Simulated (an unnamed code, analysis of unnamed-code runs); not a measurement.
# Does F_O go to the (001) surface of Ba2ZrO4?

How does the energy of F_O change with depth under the (001) face of Ba2ZrO4? Model: a cell of 56 host atoms with 1 O taken out and 1 F put in, a symmetric slab with vacuum.

Calculated with the unnamed code; plane-wave PAW DFT, PBE; a slab with vacuum, neutral defects.

Most raw output is cut from this account.

In doubt: warnings of the run leave room for a lower electronic state (step 4), so energies may not be the lowest and differences between runs may mislead.

## (1) The structure

The cell holds 56 atoms: 16 Ba, 8 Zr, 31 O and 1 F. Cell: a = 8.407 Å, b = 8.407 Å, c = 24.000 Å, α = 90.0°, β = 90.0°, γ = 90.0°. It derives from Ba2ZrO4 (space group I4/mmm), repeated 2×2×1. Vacuum lies along c. Nearest the centre at fractional (0.500, 0.465, 0.728): F8 at 0.00 Å, Zr5 at 2.09 Å, Ba1 at 2.67 Å, Ba29 at 2.70 Å, O9 at 2.91 Å, O38 at 2.96 Å, O10 at 2.97 Å, O23 at 3.03 Å.

Coordinates:

```xyz
56
Lattice="8.4071 0.0000 0.0000 0.0000 8.4071 0.0000 0.0000 0.0000 24.0000" Properties=species:S:1:pos:R:3
Ba    2.2369    2.0975   17.3904
Ba    4.2019    4.2952    6.6133
Ba    4.2022    4.1758   10.6279
Ba    2.0637    2.0980   13.3729
Zr    4.2090    4.2070   15.4108
Zr    2.1081    2.0883    8.5905
O     1.8106    2.0942    6.5256
F     4.2032    3.9064   17.4756
O     4.1274    2.0978   15.2029
O     2.1071    4.2858   15.4114
O     4.2147    4.3903   13.2641
O     2.2885    2.0824   10.7372
O     2.2153    4.1902    8.5890
O     4.2021    1.9759    8.3849
Ba    1.9975    6.3012   17.3851
Ba    4.2022    8.2617    6.6074
Ba    4.2020    8.4409   10.6310
Ba    2.1263    6.3011   13.3758
Zr    4.2090    8.3952   15.4108
Zr    2.0925    6.2919    8.5905
O     2.3904    6.2983    6.5258
O     4.2054    8.6964   17.4757
O     4.2918    6.3013   15.6210
O     2.1071    8.3185   15.4128
O     4.2129    8.2110   13.2647
O     1.9131    6.2846   10.7377
O     1.9841    8.3938    8.5899
O     4.2020    6.4022    8.7944
Ba    6.2011    2.0976   17.3853
Ba    8.4060    4.0583    6.6075
Ba    8.4053    4.2368   10.6309
Ba    6.3295    2.0979   13.3754
Zr    8.4125    4.1917   15.4108
Zr    6.2959    2.0884    8.5906
O     6.5941    2.0946    6.5259
O     8.4088    4.4925   17.4757
O     8.4954    2.0977   15.6208
O     6.3107    4.1150   15.4128
O     8.4164    4.0075   13.2647
O     6.1167    2.0811   10.7378
O     6.1876    4.1903    8.5897
O     8.4055    2.1987    8.7942
Ba    6.4406    6.3010   17.3901
Ba    8.4055    8.4984    6.6134
Ba    8.4055    8.3801   10.6277
Ba    6.2670    6.3011   13.3731
Zr    8.4125    8.4106   15.4109
Zr    6.3118    6.2919    8.5904
O     6.0139    6.2980    6.5256
O     8.4067    8.1100   17.4757
O     8.3309    6.3013   15.2031
O     6.3106    8.4894   15.4112
O     8.4183    8.5939   13.2642
O     6.4919    6.2859   10.7372
O     6.4189    8.3937    8.5891
O     8.4056    6.1795    8.3848
```

The cell's shortest repeat is 8.4 Å.

## (2) The clean slab

The slab is cut stoichiometric, symmetric and without a dipole, at the in-plane lattice of the database's bulk structure, and all its atoms relax. Miller indices refer to pymatgen's conventional standard cell, whose axes can be ordered otherwise than in the space-group symbol.

Input file slab/input.yaml:

```yaml
crystal:
  lattice:
    - [4.203543, 0.0, 0.0]
    - [0.0, 4.203543, 0.0]
    - [0.0, 0.0, 24.0]
  atoms:
    - { symbol: Ba, position: [0.5, 0.5, 0.7243454] }
    - { symbol: Ba, position: [1.0, 1.0, 0.2756546] }
    - { symbol: Ba, position: [1.0, 1.0, 0.4419154] }
    - { symbol: Ba, position: [0.5, 0.5, 0.5580846] }
    - { symbol: Zr, position: [1.0, 1.0, 0.641215] }
    - { symbol: Zr, position: [0.5, 0.5, 0.358785] }
    - { symbol: O, position: [0.5, 0.5, 0.2704517] }
    - { symbol: O, position: [1.0, 1.0, 0.7295483] }
    - { symbol: O, position: [1.0, 0.5, 0.641215] }
    - { symbol: O, position: [0.5, 1.0, 0.641215] }
    - { symbol: O, position: [1.0, 1.0, 0.5528817] }
    - { symbol: O, position: [0.5, 0.5, 0.4471183] }
    - { symbol: O, position: [0.5, 1.0, 0.358785] }
    - { symbol: O, position: [1.0, 0.5, 0.358785] }
basis:
  ecutwfc: 420
  xc_grid: 2
hamiltonian:
  xc: pbe
  pseudopotentials: { kind: paw, paw: { folder: soft_1 } }
kpoints:
  mp_grid: { grid: [4, 4, 1] }
scf:
  occupations: { method: fermi_dirac, width: 0.01 }
  max_iter: 80
relax:
  f_tol: 0.01
  max_steps: 100
  random_displacement: { amplitude: 0.03, seed: 4894 }
output:
  forces: true
  eigenvalues: true
```

The run is started by

```sh
$ dft run input.yaml --threads 32 --pin off --max-ram 84787MiB --backend cuda --events-out ev --progress --plain --runs-dir out --max-vram 78GiB
```

Wall time 7.5 s (1 × NVIDIA GB200 with 32 threads of Arm Neoverse V2, shared host); peak memory 1 GiB.

Step by step:

| step | energy less that of the first step (eV) | largest force component (eV/Å) |
| --- | --- | --- |
| 1 | 0.0000 | 0.7256 |
| 2 | 0.2915 | 1.8671 |
| 3 | -0.0693 | 0.0448 |
| 4 | -0.0701 | 0.0193 |
| 5 | -0.0703 | 0.0294 |
| 6 | -0.0704 | 0.0192 |
| 7 | -0.0710 | 0.0049 |
| 8 | -0.0710 | 0.0049 |
| 9 | -0.0695 | 0.0353 |
| 10 | -0.0710 | 0.0070 |
| 11 | -0.0710 | 0.0169 |
| 12 | -0.0711 | 0.0094 |

Relaxation steps 2, 9, 11 were tried and not accepted.

The atoms that moved most (Å, from the sites as typed, ahead of the random displacement, the mean shift of all atoms taken out):

| atom | dx | dy | dz | length |
| --- | --- | --- | --- | --- |
| Ba2 | 0.000 | -0.094 | 0.008 | 0.094 |
| Ba1 | 0.006 | -0.091 | -0.008 | 0.092 |
| O7 | 0.001 | 0.085 | 0.020 | 0.088 |
| O8 | -0.006 | 0.082 | -0.020 | 0.085 |
| O12 | 0.000 | 0.027 | 0.019 | 0.033 |
| O11 | -0.002 | 0.026 | -0.019 | 0.032 |
| Zr6 | 0.000 | -0.017 | -0.023 | 0.028 |
| Zr5 | 0.001 | -0.016 | 0.022 | 0.028 |

The relaxed structure:

```xyz
14
Lattice="4.2035 0.0000 0.0000 0.0000 4.2035 0.0000 0.0000 0.0000 24.0000" Properties=species:S:1:pos:R:3
Ba    2.1098    2.0020   17.3765
Ba    4.2051    4.1013    6.6243
Ba    4.2055    4.1797   10.6249
Ba    2.1048    2.0783   13.3774
Zr    4.2065    4.1785   15.4123
Zr    2.1038    2.0765    8.5890
O     2.1043    2.1786    6.5118
O     4.1995    4.2772   17.4895
O     4.2041    2.0982   15.4069
O     2.1029    4.2025   15.4120
O     4.2032    4.2208   13.2507
O     2.1040    2.1205   10.7504
O     2.1041    4.2007    8.5947
O     4.2057    2.1019    8.5891
```

With the common shift taken out, atoms move by up to 0.09 Å from the bulk-cut sites, and by up to 0.02 Å along the normal.

On a dense mesh the slab's energy differs by under 1 meV an atom, so the sampling is kept; the layers are compared at one sampling, where most of this error should cancel, which was not tested.

## (3) Does the supercell reconstruct?

The clean supercell is relaxed from displaced atoms, since a reconstruction that only the larger cell allows would otherwise be counted to the defect.

Input file pristine.relax/input.yaml:

```yaml
crystal:
  lattice:
    - [8.407086, 0.0, 0.0]
    - [0.0, 8.407086, 0.0]
    - [0.0, 0.0, 24.0]
  atoms:
    - { symbol: Ba, position: [0.25095967, 0.23812688, 0.72402134] }
    - { symbol: Ba, position: [0.50018659, 0.4878381, 0.27601372] }
    - { symbol: Ba, position: [0.50022728, 0.49716389, 0.44270554] }
    - { symbol: Ba, position: [0.25036284, 0.24721309, 0.55739005] }
[... 46 atom lines left out ...]
    - { symbol: O, position: [1.00006263, 0.74957144, 0.64195352] }
    - { symbol: O, position: [0.75013419, 0.99988049, 0.64216718] }
    - { symbol: O, position: [0.99996214, 1.00204831, 0.55211168] }
    - { symbol: O, position: [0.75026529, 0.75222906, 0.4479327] }
    - { symbol: O, position: [0.75027621, 0.99966411, 0.35811085] }
    - { symbol: O, position: [1.00025567, 0.75001086, 0.3578791] }
basis:
  ecutwfc: 420
  xc_grid: 2
hamiltonian:
  xc: pbe
  pseudopotentials: { kind: paw, paw: { folder: soft_1 } }
kpoints:
  mp_grid: { grid: [2, 2, 1] }
scf:
  occupations: { method: fermi_dirac, width: 0.01 }
  max_iter: 80
output:
  forces: true
relax:
  f_tol: 0.015
  max_steps: 80
  random_displacement: { amplitude: 0.05, seed: 4903 }
```

It took 11 s on 1 × NVIDIA GB200 with 32 threads; peak memory 1.5 GiB; 45 s of CPU time.

Atoms end at most 0.37 Å from the small cell's positions: the larger cell lets the slab distort, and the defects are built on the new structure.

## (4) The defect, layer by layer

Each layer's defect is relaxed from random displacements. Layer 1 is shown in full.

Input file layer1_M1.relax/input.yaml:

```yaml
crystal:
  lattice:
    - [8.407086, 0.0, 0.0]
    - [0.0, 8.407086, 0.0]
    - [0.0, 0.0, 24.0]
  atoms:
    - { symbol: Ba, position: [0.26607464, 0.24948775, 0.72460132] }
    - { symbol: Ba, position: [0.49981042, 0.51089905, 0.2755554] }
    - { symbol: Ba, position: [0.49984118, 0.49670082, 0.44283036] }
    - { symbol: Ba, position: [0.24546651, 0.24955149, 0.55720337] }
    - { symbol: Zr, position: [0.50064367, 0.50041651, 0.64211541] }
    - { symbol: Zr, position: [0.25075847, 0.24839539, 0.35793578] }
    - { symbol: O, position: [0.21536028, 0.24909942, 0.27190105] }
    - { symbol: F, position: [0.49996476, 0.46465042, 0.72815059] }
[... 44 atom lines left out ...]
    - { symbol: O, position: [1.00132795, 1.02221542, 0.55267483] }
    - { symbol: O, position: [0.77219821, 0.7476877, 0.44738145] }
    - { symbol: O, position: [0.76350725, 0.99840977, 0.35788048] }
    - { symbol: O, position: [0.99982055, 0.73503874, 0.3493674] }
basis:
  ecutwfc: 420
  xc_grid: 2
hamiltonian:
  xc: pbe
  pseudopotentials: { kind: paw, paw: { folder: soft_1 } }
kpoints:
  mp_grid: { grid: [2, 2, 1] }
magnetization:
  spin_polarized: true
  initial_magnetization: 1
  spin_locking: { lock_magnetization: hard }
scf:
  occupations: { method: fermi_dirac, width: 0.01 }
  max_iter: 100
output:
  forces: true
relax:
  f_tol: 0.03
  max_steps: 90
  random_displacement: { amplitude: 0.05, seed: 4895 }
```

The job ended after 25 s (1 × NVIDIA GB200 with 32 threads; peak memory 1.6 GiB).

Step by step:

| step | energy less that of the first step (eV) | largest force component (eV/Å) |
| --- | --- | --- |
| 1 | 0.0000 | 4.0565 |
| 2 | -1.1240 | 0.9450 |
| 3 | -1.4286 | 0.5588 |
| 4 | -1.3721 | 0.5228 |
| 5 | -1.4703 | 0.1608 |
| 6 | -1.4785 | 0.1456 |
| 7 | -1.4840 | 0.0409 |
| 8 | -1.4845 | 0.0327 |
| 9 | -1.4854 | 0.0227 |

Relaxation step 4 was tried and not accepted.

The atoms that moved most (Å, from the sites as typed, ahead of the random displacement, the mean shift of all atoms taken out):

| atom | dx | dy | dz | length |
| --- | --- | --- | --- | --- |
| Zr5 | -0.003 | 0.005 | -0.162 | 0.162 |
| Ba1 | -0.079 | -0.101 | 0.002 | 0.128 |
| O10 | 0.023 | -0.103 | 0.072 | 0.128 |
| O23 | -0.090 | -0.031 | 0.085 | 0.128 |
| O38 | -0.029 | 0.080 | 0.076 | 0.114 |
| Ba29 | 0.048 | -0.102 | 0.007 | 0.113 |
| O52 | -0.002 | -0.095 | 0.000 | 0.095 |
| F8 | -0.001 | -0.010 | 0.092 | 0.092 |

Neighbours of F8 at the end:

| atom | distance (Å) |
| --- | --- |
| Zr5 | 2.340 |
| Ba1 | 2.796 |
| Ba29 | 2.798 |
| O9 | 2.941 |
| O10 | 2.952 |
| O38 | 2.956 |
| O23 | 3.017 |
| Ba15 | 3.286 |
| Ba43 | 3.296 |

All relaxations:

| layer | depth (Å) | moment (μB) | outcome | structures computed | largest displacement from the input (Å) | time |
| --- | --- | --- | --- | --- | --- | --- |
| 1 | 0.00 | 1 | converged | 9 | 0.16 | 25 s |
| 2 | 1.85 | 1 | converged | 7 | 0.19 | 19 s |
| 3 | 4.21 | 1 | converged | 8 | 0.21 | 25 s |

The relaxation ends 27 meV an atom lower than the displaced start, with a largest force component of 0.023 eV/Å.

## (5) Energies and states

Single points on the relaxed structures give the energies, all at one sampling, and show where the defect's states lie.

Input file layer1_M1.point.pbe/input.yaml:

```yaml
crystal:
  lattice:
    - [8.407086, 0.0, 0.0]
    - [0.0, 8.407086, 0.0]
    - [0.0, 0.0, 24.0]
  atoms:
    - { symbol: Ba, position: [0.25713535, 0.23694646, 0.72463052] }
    - { symbol: Ba, position: [0.5004784, 0.51056112, 0.27340168] }
[... 2 atom lines left out ...]
    - { symbol: Zr, position: [0.50081152, 0.50041795, 0.63530441] }
[... 2 atom lines left out ...]
    - { symbol: F, position: [0.50033386, 0.46289391, 0.73192314] }
    - { symbol: O, position: [0.50154189, 0.25187363, 0.63418983] }
    - { symbol: O, position: [0.25391251, 0.49698736, 0.64510944] }
[... 18 atom lines left out ...]
    - { symbol: Ba, position: [0.74380978, 0.23688686, 0.72462348] }
[... 26 atom lines left out ...]
    - { symbol: O, position: [1.00062611, 0.73616741, 0.34885027] }
basis:
  ecutwfc: 420
  xc_grid: 2
hamiltonian:
  xc: pbe
  pseudopotentials: { kind: paw, paw: { folder: soft_1 } }
kpoints:
  mp_grid: { grid: [2, 2, 1] }
magnetization:
  spin_polarized: true
  initial_magnetization: 1
  spin_locking: { lock_magnetization: hard }
scf:
  occupations: { method: fermi_dirac, width: 0.01 }
  max_iter: 100
output:
  forces: true
  eigenvalues: true
  eigenstates: { localisation: true }
  populations: true
  write_density: true
  write_potential: true
  volumetric_format: npy
checkpoint:
  write: "../layer1_M1.point.pbe.run"
  compress: false
  write_wavefunctions: false
  write_every: 100000
```

The job ended after 9.4 s (1 × NVIDIA GB200 with 32 threads; peak memory 2.9 GiB; 77 s of CPU time).

States next to the filling edge at the first k-point, on the run's own zero (eigenstates.tsv). The participation number counts the atoms that a state is spread over, of 56; bands count from 0.

| spin | band | energy (eV) | occupation | participation | largest share on | share |
| --- | --- | --- | --- | --- | --- | --- |
| down | 218 | 2.905 | 1.00 | 13.9 | O49 | 0.13 |
| down | 219 | 2.914 | 1.00 | 19.7 | O35 | 0.10 |
| down | 220 | 2.920 | 1.00 | 12.3 | O21 | 0.15 |
| down | 221 | 2.928 | 1.00 | 13.5 | O40 | 0.11 |
| down | 222 | 2.936 | 1.00 | 13.6 | O49 | 0.11 |
| down | 223 | 2.983 | 1.00 | 12.3 | O42 | 0.14 |
| down | 224 | 6.078 | 0.00 | 12.6 | F8 | 0.13 |
| down | 225 | 6.173 | 0.00 | 12.6 | Ba44 | 0.11 |
| down | 226 | 6.230 | 0.00 | 9.9 | Zr47 | 0.15 |
| down | 227 | 6.315 | 0.00 | 9.8 | Zr6 | 0.15 |
| down | 228 | 6.817 | 0.00 | 23.1 | Ba4 | 0.08 |
| up | 221 | 2.927 | 1.00 | 13.4 | O40 | 0.11 |
| up | 222 | 2.933 | 1.00 | 13.5 | O49 | 0.11 |
| up | 223 | 2.980 | 1.00 | 12.3 | O42 | 0.14 |
| up | 224 | 5.879 | 1.00 | 9.2 | F8 | 0.17 |
| up | 225 | 6.089 | 1.00 | 9.9 | Ba44 | 0.13 |
| up | 226 | 6.122 | 1.00 | 9.8 | Zr47 | 0.16 |
| up | 227 | 6.315 | 0.00 | 9.9 | Zr6 | 0.15 |
| up | 228 | 6.816 | 0.00 | 23.2 | Ba4 | 0.08 |
| up | 229 | 7.099 | 0.00 | 22.2 | Zr5 | 0.10 |
| up | 230 | 7.108 | 0.00 | 29.8 | Zr5 | 0.09 |
| up | 231 | 7.342 | 0.00 | 19.9 | Ba15 | 0.10 |

The atoms' spheres hold 0.12 of the 1 μB, none over 0.03 μB.

Against the clean slab and O (O2 molecule) and F (F2 molecule):

| layer | depth (Å) | total moment (μB) | formation energy (eV) | against the deepest layer (eV) |
| --- | --- | --- | --- | --- |
| 1 | 0.00 | 1 | -0.41 | -0.20 |
| 2 | 1.85 | 1 | 0.53 | 0.74 |
| 3 | 4.21 | 1 | -0.21 | 0.00 |

## (6) What came out

```
highest less deepest of the layers obtained (PBE) : -0.20 eV
layer of the lowest energy (PBE)                  : 1
```

In words: Under PBE F_O is 0.20 eV lower in layer 1 than in layer 3, 4.2 Å down, so it segregates to the surface. At 600 K the Boltzmann factor between the best layer and the deepest is about 47 a site, entropy of vibration left out. The two deepest layers differ by 0.74 eV, so it has not levelled off: the slab is too thin, or the sites are unlike. In layer 2 the held moment leaves filled levels above empty ones of the other spin, so that state is a constrained one and its energy an upper bound. The clean slab's gap at this sampling is 2.76 eV. Limits: neutral states alone; one site a layer, which need not be the same crystallographic site in every layer, at most four layers; one defect on one side of the slab, 8.4 Å from its images and with no dipole correction; the deepest layer of so thin a slab is not yet bulk, and the thickness was not varied; the in-plane lattice is the database's, not relaxed here; no adsorbates, no temperature.

[Logs are printed without paths, hosts, clocks, repeated set-up lines and the standing remarks that a program may print on its own settings, such as how far it seeks lower states.]

[Hosts, paths, dates, database ids (printed as entryN), source tags and the programs' standing remarks are cut or masked in the printed files.]

[Maps of the electrostatic potential energy from the unnamed code leave out the sawtooth potential of an applied field or a dipole correction, so their vacuum need not be flat.]
